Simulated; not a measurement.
# AlN (F-43m): Cu_Al, q = +1

Aim: the structure, spin and electronic states of Cu_Al in AlN (F-43m) with charge +1. The model is a cell of 54 host atoms with 1 Al taken out and 1 Cu put in.

Calculated with an electronic-structure code; plane-wave PAW DFT, r2SCAN; relaxation and single points of a defect supercell at fixed charge in a uniform background.

## 1. Starting point

The cell holds 54 atoms: 26 Al, 27 N and 1 Cu. Its edges and angles: a = 9.269 Å, b = 9.269 Å, c = 9.269 Å, α = 60.0°, β = 60.0°, γ = 60.0°. It derives from AlN (space group F-43m). Nearest the centre at fractional (0.333, 0.667, 0.667): Cu35 at 0.00 Å, N34 at 1.89 Å, N30 at 1.89 Å, N18 at 1.89 Å, N36 at 1.89 Å, Al23 at 3.09 Å, Al31 at 3.09 Å, Al5 at 3.09 Å. The cell carries charge +1.

As a file:

```xyz
54
Lattice="0.0000 6.5542 6.5542 6.5542 0.0000 6.5542 6.5542 6.5542 0.0000" Properties=species:S:1:pos:R:3 pbc="T T T"
Al    0.0000    0.0000    0.0000
N     1.0924    1.0924    1.0924
Al    2.1847    2.1847    0.0000
N     3.2771    3.2771    1.0924
Al    4.3695    4.3695    0.0000
N     5.4618    5.4618    1.0924
Al    2.1847    0.0000    2.1847
N     3.2771    1.0924    3.2771
Al    4.3695    2.1847    2.1847
N     5.4618    3.2771    3.2771
Al    6.5542    4.3695    2.1847
N     7.6466    5.4618    3.2771
Al    4.3695    0.0000    4.3695
N     5.4618    1.0924    5.4618
Al    6.5542    2.1847    4.3695
N     7.6466    3.2771    5.4618
Al    8.7389    4.3695    4.3695
N     9.8313    5.4618    5.4618
Al    0.0000    2.1847    2.1847
N     1.0924    3.2771    3.2771
Al    2.1847    4.3695    2.1847
N     3.2771    5.4618    3.2771
Al    4.3695    6.5542    2.1847
N     5.4618    7.6466    3.2771
Al    2.1847    2.1847    4.3695
N     3.2771    3.2771    5.4618
Al    4.3695    4.3695    4.3695
N     5.4618    5.4618    5.4618
Al    6.5542    6.5542    4.3695
N     7.6466    7.6466    5.4618
Al    4.3695    2.1847    6.5542
N     5.4618    3.2771    7.6466
Al    6.5542    4.3695    6.5542
N     7.6466    5.4618    7.6466
Cu    8.7389    6.5542    6.5542
N     9.8313    7.6466    7.6466
Al    0.0000    4.3695    4.3695
N     1.0924    5.4618    5.4618
Al    2.1847    6.5542    4.3695
N     3.2771    7.6466    5.4618
Al    4.3695    8.7389    4.3695
N     5.4618    9.8313    5.4618
Al    2.1847    4.3695    6.5542
N     3.2771    5.4618    7.6466
Al    4.3695    6.5542    6.5542
N     5.4618    7.6466    7.6466
Al    6.5542    8.7389    6.5542
N     7.6466    9.8313    7.6466
Al    4.3695    4.3695    8.7389
N     5.4618    5.4618    9.8313
Al    6.5542    6.5542    8.7389
N     7.6466    7.6466    9.8313
Al    8.7389    8.7389    8.7389
N     9.8313    9.8313    9.8313
```

Known beforehand: the electronic dielectric constant, 4.64, and the static one, 8.51, computed on the host (DFPT, PBEsol, on the r2SCAN cell), and a cell off the functional's own equilibrium shifts the ionic part.

The cell's shortest repeat is 9.3 Å.

Spin is on, and the cell's moment is fixed at 1 μB.

## 2. Geometry, r2SCAN

Each atom starts 0.05 Å or so off its site in a random direction: a symmetric start keeps its symmetry, and would miss off-centre moves and Jahn–Teller distortions. Forces are taken at one point at (¼, ¼, ¼). The cell holds 1 electron fewer than the neutral one, with a uniform background that keeps it neutral on the whole. The electron count is odd, so at least one spin is unpaired; this run locks the moment at 1 μB.

The input, qp1_M1.relax/input.yaml:

```yaml
crystal:
  lattice:
    - [0.0, 6.55418986, 6.55418986]
    - [6.55418986, 0.0, 6.55418986]
    - [6.55418986, 6.55418986, 0.0]
  atoms:
    - { symbol: Al, position: [0.0, 0.0, 0.0] }
    - { symbol: "N", position: [0.08333333, 0.08333333, 0.08333333] }
    - { symbol: Al, position: [0.0, 0.0, 0.33333333] }
    - { symbol: "N", position: [0.08333333, 0.08333333, 0.41666667] }
    - { symbol: Al, position: [0.0, 0.0, 0.66666667] }
    - { symbol: "N", position: [0.08333333, 0.08333333, 0.75] }
    - { symbol: Al, position: [0.0, 0.33333333, 0.0] }
    - { symbol: "N", position: [0.08333333, 0.41666667, 0.08333333] }
    - { symbol: Al, position: [0.0, 0.33333333, 0.33333333] }
    - { symbol: "N", position: [0.08333333, 0.41666667, 0.41666667] }
    - { symbol: Al, position: [0.0, 0.33333333, 0.66666667] }
    - { symbol: "N", position: [0.08333333, 0.41666667, 0.75] }
    - { symbol: Al, position: [0.0, 0.66666667, 0.0] }
    - { symbol: "N", position: [0.08333333, 0.75, 0.08333333] }
    - { symbol: Al, position: [0.0, 0.66666667, 0.33333333] }
    - { symbol: "N", position: [0.08333333, 0.75, 0.41666667] }
    - { symbol: Al, position: [0.0, 0.66666667, 0.66666667] }
    - { symbol: "N", position: [0.08333333, 0.75, 0.75] }
    - { symbol: Al, position: [0.33333333, 0.0, 0.0] }
    - { symbol: "N", position: [0.41666667, 0.08333333, 0.08333333] }
    - { symbol: Al, position: [0.33333333, 0.0, 0.33333333] }
    - { symbol: "N", position: [0.41666667, 0.08333333, 0.41666667] }
    - { symbol: Al, position: [0.33333333, 0.0, 0.66666667] }
    - { symbol: "N", position: [0.41666667, 0.08333333, 0.75] }
    - { symbol: Al, position: [0.33333333, 0.33333333, 0.0] }
    - { symbol: "N", position: [0.41666667, 0.41666667, 0.08333333] }
    - { symbol: Al, position: [0.33333333, 0.33333333, 0.33333333] }
    - { symbol: "N", position: [0.41666667, 0.41666667, 0.41666667] }
    - { symbol: Al, position: [0.33333333, 0.33333333, 0.66666667] }
    - { symbol: "N", position: [0.41666667, 0.41666667, 0.75] }
    - { symbol: Al, position: [0.33333333, 0.66666667, 0.0] }
    - { symbol: "N", position: [0.41666667, 0.75, 0.08333333] }
    - { symbol: Al, position: [0.33333333, 0.66666667, 0.33333333] }
    - { symbol: "N", position: [0.41666667, 0.75, 0.41666667] }
    - { symbol: Cu, position: [0.33333333, 0.66666667, 0.66666667], spin: 1.0 }
    - { symbol: "N", position: [0.41666667, 0.75, 0.75] }
    - { symbol: Al, position: [0.66666667, 0.0, 0.0] }
    - { symbol: "N", position: [0.75, 0.08333333, 0.08333333] }
    - { symbol: Al, position: [0.66666667, 0.0, 0.33333333] }
    - { symbol: "N", position: [0.75, 0.08333333, 0.41666667] }
    - { symbol: Al, position: [0.66666667, 0.0, 0.66666667] }
    - { symbol: "N", position: [0.75, 0.08333333, 0.75] }
    - { symbol: Al, position: [0.66666667, 0.33333333, 0.0] }
    - { symbol: "N", position: [0.75, 0.41666667, 0.08333333] }
    - { symbol: Al, position: [0.66666667, 0.33333333, 0.33333333] }
    - { symbol: "N", position: [0.75, 0.41666667, 0.41666667] }
    - { symbol: Al, position: [0.66666667, 0.33333333, 0.66666667] }
    - { symbol: "N", position: [0.75, 0.41666667, 0.75] }
    - { symbol: Al, position: [0.66666667, 0.66666667, 0.0] }
    - { symbol: "N", position: [0.75, 0.75, 0.08333333] }
    - { symbol: Al, position: [0.66666667, 0.66666667, 0.33333333] }
    - { symbol: "N", position: [0.75, 0.75, 0.41666667] }
    - { symbol: Al, position: [0.66666667, 0.66666667, 0.66666667] }
    - { symbol: "N", position: [0.75, 0.75, 0.75] }
  host:
    repeats: [3, 3, 3]
    atoms:
      - { symbol: Al, position: [0.0, 0.0, 0.0] }
      - { symbol: "N", position: [0.25, 0.25, 0.25] }
total_charge: 1
basis:
  ecutwfc: 500
  xc_grid: 2
hamiltonian:
  xc: r2scan
  pseudopotentials: { kind: paw, paw: { folder: soft_1 } }
kpoints:
  mp_grid: { grid: [1, 1, 1], shift: [0.25, 0.25, 0.25] }
magnetization:
  spin_polarized: true
  initial_magnetization: 1
  spin_locking: { lock_magnetization: hard }
scf:
  occupations: { method: fixed }
  max_iter: 60
output:
  forces: true
  charged_corrections:
    epsilon: 4.64
    static_epsilon: 8.51
    defect_position: [0.333333, 0.666667, 0.666667]
relax:
  f_tol: 0.02
  max_steps: 80
  random_displacement: { amplitude: 0.05, seed: 8993 }
checkpoint:
  write: "../qp1_M1.relax.run"
  compress: false
  write_wavefunctions: true
  write_every: 100000
```

Run with:

```
$ dft run input.yaml --threads 4 --pin off --max-ram 7536MiB --backend cpu --events-out ev --progress --plain --runs-dir out
```

Numbers of over 12 decimals in the logs are rounded to 6 here.

Output:

```text
[... repeated set-up lines and file paths are left out, and long positions are rounded to six places ...]
Warning: This run holds its total moment fixed (magnetization.spin_locking.lock_magnetization: hard) and mixes its density by anderson or broyden (scf.mixing.algorithm, typed or taken by auto). [...]
Engine: dft, aarch64-unknown-linux-gnu
Pseudopotentials: kind: paw
Pseudopotential: Al, paw, valence charge 3, recommended cutoff 500 eV (meta_gga), soft_1/Al.paw
Pseudopotential: N, paw, valence charge 5, recommended cutoff 500 eV (meta_gga), soft_1/N.paw
Pseudopotential: Cu, paw, valence charge 19, recommended cutoff 500 eV (meta_gga), soft_1/Cu.paw
Functional definition: r2SCAN
  parameter k0 = 0.174
  parameter k1 = 0.065
  parameter a1 = 4.9479
  exchange = r2scan_x(k0 = k0, k1 = k1, a1 = a1)
  correlation = r2scan_c
Crystal: 54 atoms, lattice volume = 563.102 Å³
Basis set: ecut = 500 eV, 14331 PW (Γ), exchange–correlation on 144×144×144 points (8 copies of the dense FFT grid, shifted against one another)
Bands: 170, of which v1, the nominal top of the filled ones, is band 116 counted from 1 (115 counted from 0)
Symmetry: 1 space group operations
k-points: 1
Non-local potential: Al, projectors of the file, l = 0: 2, l = 1: 2, l = 2: 1
Non-local potential: N, projectors of the file, l = 0: 2, l = 1: 2, l = 2: 1
Non-local potential: Cu, projectors of the file, l = 0: 3, l = 1: 2, l = 2: 3, l = 3: 1
PAW form: soft (Blöchl's): semilocal exchange-correlation on the pseudo side does not see the compensation charge
PAW frozen core: Al, regenerated for the run's functional (the file was generated under x = pbe(κ = 0.804, μ = 0.219515), c = pbe(β = 0.066725))
PAW frozen core: N, regenerated for the run's functional (the file was generated under x = pbe(κ = 0.804, μ = 0.219515), c = pbe(β = 0.066725))
PAW frozen core: Cu, regenerated for the run's functional (the file was generated under x = pbe(κ = 0.804, μ = 0.219515), c = pbe(β = 0.066725))
PAW one-centre angular grid: Al, 302 points (default); XC on 160 Gauss nodes
PAW one-centre angular grid: N, 302 points (default); XC on 160 Gauss nodes
PAW one-centre angular grid: Cu, 590 points (default); XC on 160 Gauss nodes
Initial density: superposition of atomic densities (chi_scale 0.1, normalization cell, long waves kept (reshape's long-wave potential 0.24 eV rms))
Starting moments: Σ|m| = 1 μB on 1 of 54 sites
Initial wavefunctions: pseudopotential atomic-orbital guess
Functional: x = r2scan, c = r2scan; τ floored in thin density (d = 2e-4 eV/Å³)
SCF iter   1: F=—  HF=-31184.322110 eV  |F-HF|=—  |Δ(HF+E_count)|=         —  Δρ=7.45e-2 (↑6.88e-2 ↓7.45e-2)  dr2=1.32e2  dr2_τ=3.57e0  dr2_m=1.20e0  M=1.000 μB ∫|m|=1.137 μB  β_m=1.20  ethr=3.10e-3  ⟨swp⟩=5.0  Hψ=1092  notcnv=0  defer=104
preconditioner: auto → Resta (q_TF=auto, 2.352 Å⁻¹)  ε∞=3.4  [insulator: Δε(μ)=0.113 eV  Ē_g=15.182 eV  n_scr=136 (ndim 8)  ℏωp=23.4 eV  f_vac=0.000  ε∞_Penn≈3.4]
spin=Collinear: Resta preconditioning applied to the charge; magnetization (m = ρ↑ − ρ↓) channel mixes plain (no charge-response kernel on spin).
SCF iter   2: F=—  HF=-31157.963761 eV  |F-HF|=—  |Δ(HF+E_count)|=    2.64e1  Δρ=4.03e-2 (↑3.75e-2 ↓4.03e-2)  dr2=3.97e1  dr2_τ=3.19e-1  dr2_m=3.33e-1  M=1.000 μB ∫|m|=1.587 μB  β_m=1.20  ethr=3.10e-3  ⟨swp⟩=3.0  Hψ=597  notcnv=0  defer=105  κ⁻¹=1.0e0(r=1)
SCF iter   3: F=—  HF=-31155.541223 eV  |F-HF|=—  |Δ(HF+E_count)|=    2.42e0  Δρ=3.29e-2 (↑2.30e-2 ↓3.29e-2)  dr2=1.40e1  dr2_τ=1.96e-1  dr2_m=5.59e-1  M=1.000 μB ∫|m|=1.740 μB  β_m=1.20  ethr=3.10e-3  ⟨swp⟩=3.0  Hψ=595  notcnv=0  defer=103  κ⁻¹=6.5e-1(r=2)
SCF iter   4: F=—  HF=-31155.242328 eV  |F-HF|=—  |Δ(HF+E_count)|=   2.99e-1  Δρ=1.63e-2 (↑1.63e-2 ↓1.62e-2)  dr2=3.33e0  dr2_τ=3.99e-2  dr2_m=2.26e-2  M=1.000 μB ∫|m|=1.894 μB  β_m=1.20  ethr=3.10e-3  ⟨swp⟩=2.0  Hψ=592  notcnv=0  defer=102  κ⁻¹=3.9e-2(r=3)
SCF iter   5: F=—  HF=-31155.561675 eV  |F-HF|=—  |Δ(HF+E_count)|=   3.19e-1  Δρ=1.10e-2 (↑1.10e-2 ↓1.08e-2)  dr2=1.37e0  dr2_τ=2.50e-2  dr2_m=8.91e-3  M=1.000 μB ∫|m|=2.016 μB  β_m=1.20  ethr=1.44e-3  ⟨swp⟩=2.0  Hψ=344  notcnv=0  defer=102  κ⁻¹=1.4e-2(r=4)
SCF iter   6: F=—  HF=-31155.801082 eV  |F-HF|=—  |Δ(HF+E_count)|=   2.39e-1  Δρ=6.68e-3 (↑5.51e-3 ↓6.68e-3)  dr2=5.40e-1  dr2_τ=4.62e-3  dr2_m=1.07e-2  M=1.000 μB ∫|m|=2.077 μB  β_m=1.20  ethr=5.95e-4  ⟨swp⟩=2.0  Hψ=304  notcnv=0  defer=104  κ⁻¹=3.8e-3(r=5)
SCF iter   7: F=—  HF=-31155.855835 eV  |F-HF|=—  |Δ(HF+E_count)|=   5.48e-2  Δρ=1.78e-3 (↑1.64e-3 ↓1.78e-3)  dr2=4.34e-2  dr2_τ=3.73e-4  dr2_m=9.76e-4  M=1.000 μB ∫|m|=2.046 μB  β_m=1.20  ethr=2.34e-4  ⟨swp⟩=2.0  Hψ=405  notcnv=0  defer=105  κ⁻¹=5.5e-4(r=6)
SCF iter   8: F=—  HF=-31155.858110 eV  |F-HF|=—  |Δ(HF+E_count)|=   2.28e-3  Δρ=9.45e-4 (↑9.43e-4 ↓9.45e-4)  dr2=1.12e-2  dr2_τ=1.27e-4  dr2_m=2.51e-4  M=1.000 μB ∫|m|=2.058 μB  β_m=1.20  ethr=1.88e-5  ⟨swp⟩=2.0  Hψ=306  notcnv=0  defer=105  κ⁻¹=3.9e-5(r=7)
SCF iter   9: F=—  HF=-31155.860767 eV  |F-HF|=—  |Δ(HF+E_count)|=   2.66e-3  Δρ=4.93e-4 (↑4.93e-4 ↓4.41e-4)  dr2=2.12e-3  dr2_τ=3.28e-5  dr2_m=2.58e-4  M=1.000 μB ∫|m|=2.071 μB  β_m=1.20  ethr=4.83e-6  ⟨swp⟩=2.0  Hψ=469  notcnv=0  defer=105  κ⁻¹=8.9e-6(r=8)
[...]
relax step   5: F+E_penalty+E_count = -31157.81445972 eV  Δ(F+E_penalty+E_count) = -1.180e-3 eV  max|allowed force component| = 1.137e-2 eV/Å  Δτ_max = 0.0043 Å  (9 SCF iters, accepted)
NSCF: frozen V_eff on 1 k-points
the band table was solved once a step of the walk had ended and its energy, with any forces and stress, was formed, with the checks that follow a solve (1955 applications of the Hamiltonian). They found nothing against the state; [...]
iter 1 solved again at ethr=6.08e-12 eV; its pass at ethr=3.10e-3 eV (dr2=1.41e-8 eV) is discarded
SCF iter   1: F=—  HF=-31157.814460 eV  |F-HF|=—  |Δ(HF+E_count)|=         —  Δρ=9.83e-7 (↑9.83e-7 ↓9.80e-7)  dr2=1.40e-8  dr2_τ=1.55e-10  dr2_m=3.36e-10  M=1.000 μB ∫|m|=2.398 μB  β_m=1.20  ethr=6.08e-12  ⟨swp⟩=1.0  Hψ=948  notcnv=0
SCF iter   2: F=-31157.814460 eV  HF=-31157.814460 eV  |F-HF|=5.57e-9  |Δ(HF+E_count)|=   3.91e-9  Δρ=7.29e-7 (↑7.29e-7 ↓6.98e-7)  dr2=7.65e-9  dr2_τ=7.23e-11  dr2_m=6.24e-11  M=1.000 μB ∫|m|=2.398 μB  ethr=6.07e-12  ⟨swp⟩=2.0  Hψ=579  notcnv=0
SCF 6 converged in 2 iterations: F = -31157.814460 eV  dr2 = 7.65e-9
NSCF: frozen V_eff on 1 k-points
the band table was solved once a step of the walk had ended and its energy, with any forces and stress, was formed, with the checks that follow a solve (1335 applications of the Hamiltonian). They found nothing against the state; [...]
SCF converged after 2 iterations
Stability not checked: this state was not tested for a lower state beside it, because the mixer in use, unlike msr1, does not test its closes by its own steps (another_mixer; see scf.mixing.algorithm and scf.lower_state_search)
Magnetization: 1.0000 μB (116.0000 up, 115.0000 down)
Absolute magnetization: 2.5453 μB (∫|ρ↑−ρ↓|, with the PAW one-centre terms)
Spin contamination: 1.0120 ħ² per cell (⟨S²⟩ above its minimum at these occupations)
Per-site moments (μB) at R_I (Å): [(-3.064238496747327e-5, 0.778789), (-0.000385423, 0.776609), (-4.03425447446474e-6, 0.778666), [... 51 left out ...]
Free energy (F): -31157.814460 eV
Harris-Foulkes:  -31157.814460 eV  (|F-HF|=5.57e-9)
Internal energy: -31157.814460 eV  (E = F + TS)
E sigma→0 (E₀):  -31157.814460 eV
Fermi energy:    6.970660 (↑ 6.970660, ↓ 6.788201) eV
--- Per-component energies (eV) ---
  E_band       = -248.123406
  E_kinetic    = 4475.413919
  E_local      = -13108.599745  (includes V_loc(G=0)·N_el)
  E_nonlocal   = 2053.078920
  E_hartree    = 5402.274128
  E_xc         = -2613.072776
  E_vxc        = -3221.592192  (∫ρ·V_xc dr)
  E_paw        = -17678.749424  (= ΣΔE_a)
  E_vpaw       = -1423.919859  (= ΣTr[D̂ρ^β])
  E_aug_tail   = 0.000195  (compensation charges beyond the density's cutoff)
  E_vtau       = 172.947067  (kinetic-family band-sum trace: ∫τ·v_τ [+ j·A + Jᵃ·Aᵃ] dr)
  E_ewald      = -9685.497509
  E_core_change = -2.662167  (= ΣΔE_core)
  E_smearing   = -0.000000  (= −TS)
  E_closure    = 0.000000  (closes the sum)
  E_deformation_potential = 17.222839  (in the stress; not in F)
  Σ components = -31157.814460   (vs F -31157.814460, Δ=0.00e0)
--- Forces (eV/Å), atoms counted from 1 ---
  atom   1  Al    -0.00063724     0.00498769     0.00126325
  atom   2  N     -0.00581536    -0.00381348    -0.00264449
  [... 2 atoms left out ...]
  atom   5  Al     0.00172825     0.00376677     0.00176448
  [... 7 atoms left out ...]
  atom  13  Al     0.00356482     0.00388186     0.00529529
  [... 4 atoms left out ...]
  atom  18  N      0.00179588    -0.00047417     0.00609624
  [... 4 atoms left out ...]
  atom  23  Al     0.00201242     0.01145718     0.00180789
  [... 6 atoms left out ...]
  atom  30  N      0.00275407     0.00305325     0.00007448
  atom  31  Al     0.00182933    -0.00161947     0.00699292
  [... 2 atoms left out ...]
  atom  34  N      0.00703329     0.00091748     0.00382811
  atom  35  Cu    -0.00363866    -0.00322042     0.00406839
  atom  36  N      0.00443613    -0.00131276     0.00330782
  [... 16 atoms left out ...]
  atom  53  Al     0.00785885     0.00366472     0.00406935
  [... 1 atom left out ...]
  max |Σ_I F_I| component: 2.57e-2 eV/Å
--- Charged-cell corrections in eV (Makov–Payne, q = +1.000 e, ε = 8.510) ---
  F (periodic)     = -31157.814460  (uncorrected; the corrections below are reported, never added to it)
  E_corr1          = +0.295917  (monopole, q²α_M/2εL)
  F Makov-Payne    = -31157.518543  (F + E_corr1; no measured alignment; for a localised charge, not one spread in a band: unchecked)
  no potential alignment in this run, which stands beside a crystal: run the host's input off dft write-host-input, and read the two finished runs by dft place-levels (neither reads a slab, a wire or a sheet, whose cell leaves a vacuum)
--- Band table (eV) ---
  k-point 0 ↑: bands = ["-109.9953", "-65.9176", "-65.9168", "-65.5243", [... 162 left out ...] "18.0412", "18.0417", "18.1146", "18.8580"]
  k-point 0 ↓: bands = ["-109.5570", "-65.6631", "-65.2067", "-65.2050", [... 162 left out ...] "18.0847", "18.0853", "18.1219", "18.8412"]
--- Relaxed structure (5 steps of the walk, 5 accepted, 0 SCFs on fresh bases) ---
  F+E_penalty+E_count = -31157.81445972 eV   max|allowed force component| = 1.137e-2 eV/Å
  atoms:
    - { symbol: Al, position: [-0.001234, 0.000999, 0.000614] }
    - { symbol: N, position: [0.082656, 0.084205, 0.083825] }
    [... 2 atoms left out ...]
    - { symbol: Al, position: [-0.000608, 0.005204, 0.664475] }
    [... 7 atoms left out ...]
    - { symbol: Al, position: [-0.000637, 0.664859, 0.004826] }
    [... 4 atoms left out ...]
    - { symbol: N, position: [0.073802, 0.753773, 0.753434] }
    [... 4 atoms left out ...]
    - { symbol: Al, position: [0.330232, 0.005575, 0.664713] }
    [... 6 atoms left out ...]
    - { symbol: N, position: [0.418931, 0.408762, 0.753379] }
    - { symbol: Al, position: [0.330233, 0.665058, 0.005239] }
    [... 2 atoms left out ...]
    - { symbol: N, position: [0.418878, 0.753747, 0.408387] }
    - { symbol: Cu, position: [0.332160, 0.667092, 0.666845] }
    - { symbol: N, position: [0.419791, 0.754589, 0.754295] }
    [... 16 atoms left out ...]
    - { symbol: Al, position: [0.670718, 0.665073, 0.664716] }
    [... 1 atom left out ...]
```

The job ended after 2 min (4 threads of Arm Neoverse V2, shared host; peak memory 1.9 GiB).

The steps of the relaxation:

```tsv
step	energy less that of the first step (eV)	largest force component (eV/Å)
1	0.0000	2.1168
2	-1.3203	1.0152
3	-1.9188	0.0984
4	-1.9220	0.0558
5	-1.9232	0.0114
```

The atoms that moved most (Å, from the sites as typed, ahead of the random displacement, the mean shift of all atoms taken out):

```tsv
atom	dx	dy	dz	length
N36	0.051	0.051	0.050	0.088
N18	0.040	-0.038	-0.038	0.066
N30	-0.037	0.039	-0.037	0.066
N34	-0.037	-0.037	0.039	0.066
Al31	0.016	0.016	-0.031	0.039
Al53	-0.031	0.016	0.016	0.038
Al23	0.016	-0.031	0.016	0.038
Al21	0.030	-0.016	0.012	0.036
```

The largest force component ends at 0.0114 eV/Å, within the tolerance of 0.02 eV/Å. The energy fell by 1.92 eV, counted from the randomly displaced start.

Neighbours of Cu35 at the end:

```tsv
atom	distance (Å)
N30	1.955
N18	1.955
N34	1.956
N36	1.987
Al29	3.108
Al17	3.108
Al33	3.109
Al13	3.109
Al25	3.109
Al5	3.109
Al47	3.110
Al51	3.110
Al21	3.110
Al31	3.118
Al23	3.119
Al53	3.119
```

[end of part 1 of 2]

[Logs are printed without paths, hosts, clocks, repeated set-up lines and the standing remarks that a program may print on its own settings, such as how far it seeks lower states.]

[Hosts, paths, dates, database ids (printed as entryN), source tags and the programs' standing remarks are cut or masked in the printed files.]

[A defect's name tells the site on which it was built; relaxed atoms can leave that site.]

[For some hosts the program warned that the k-mesh of the response run may be too coarse for force constants and the static dielectric constant; such warnings are not shown here.]
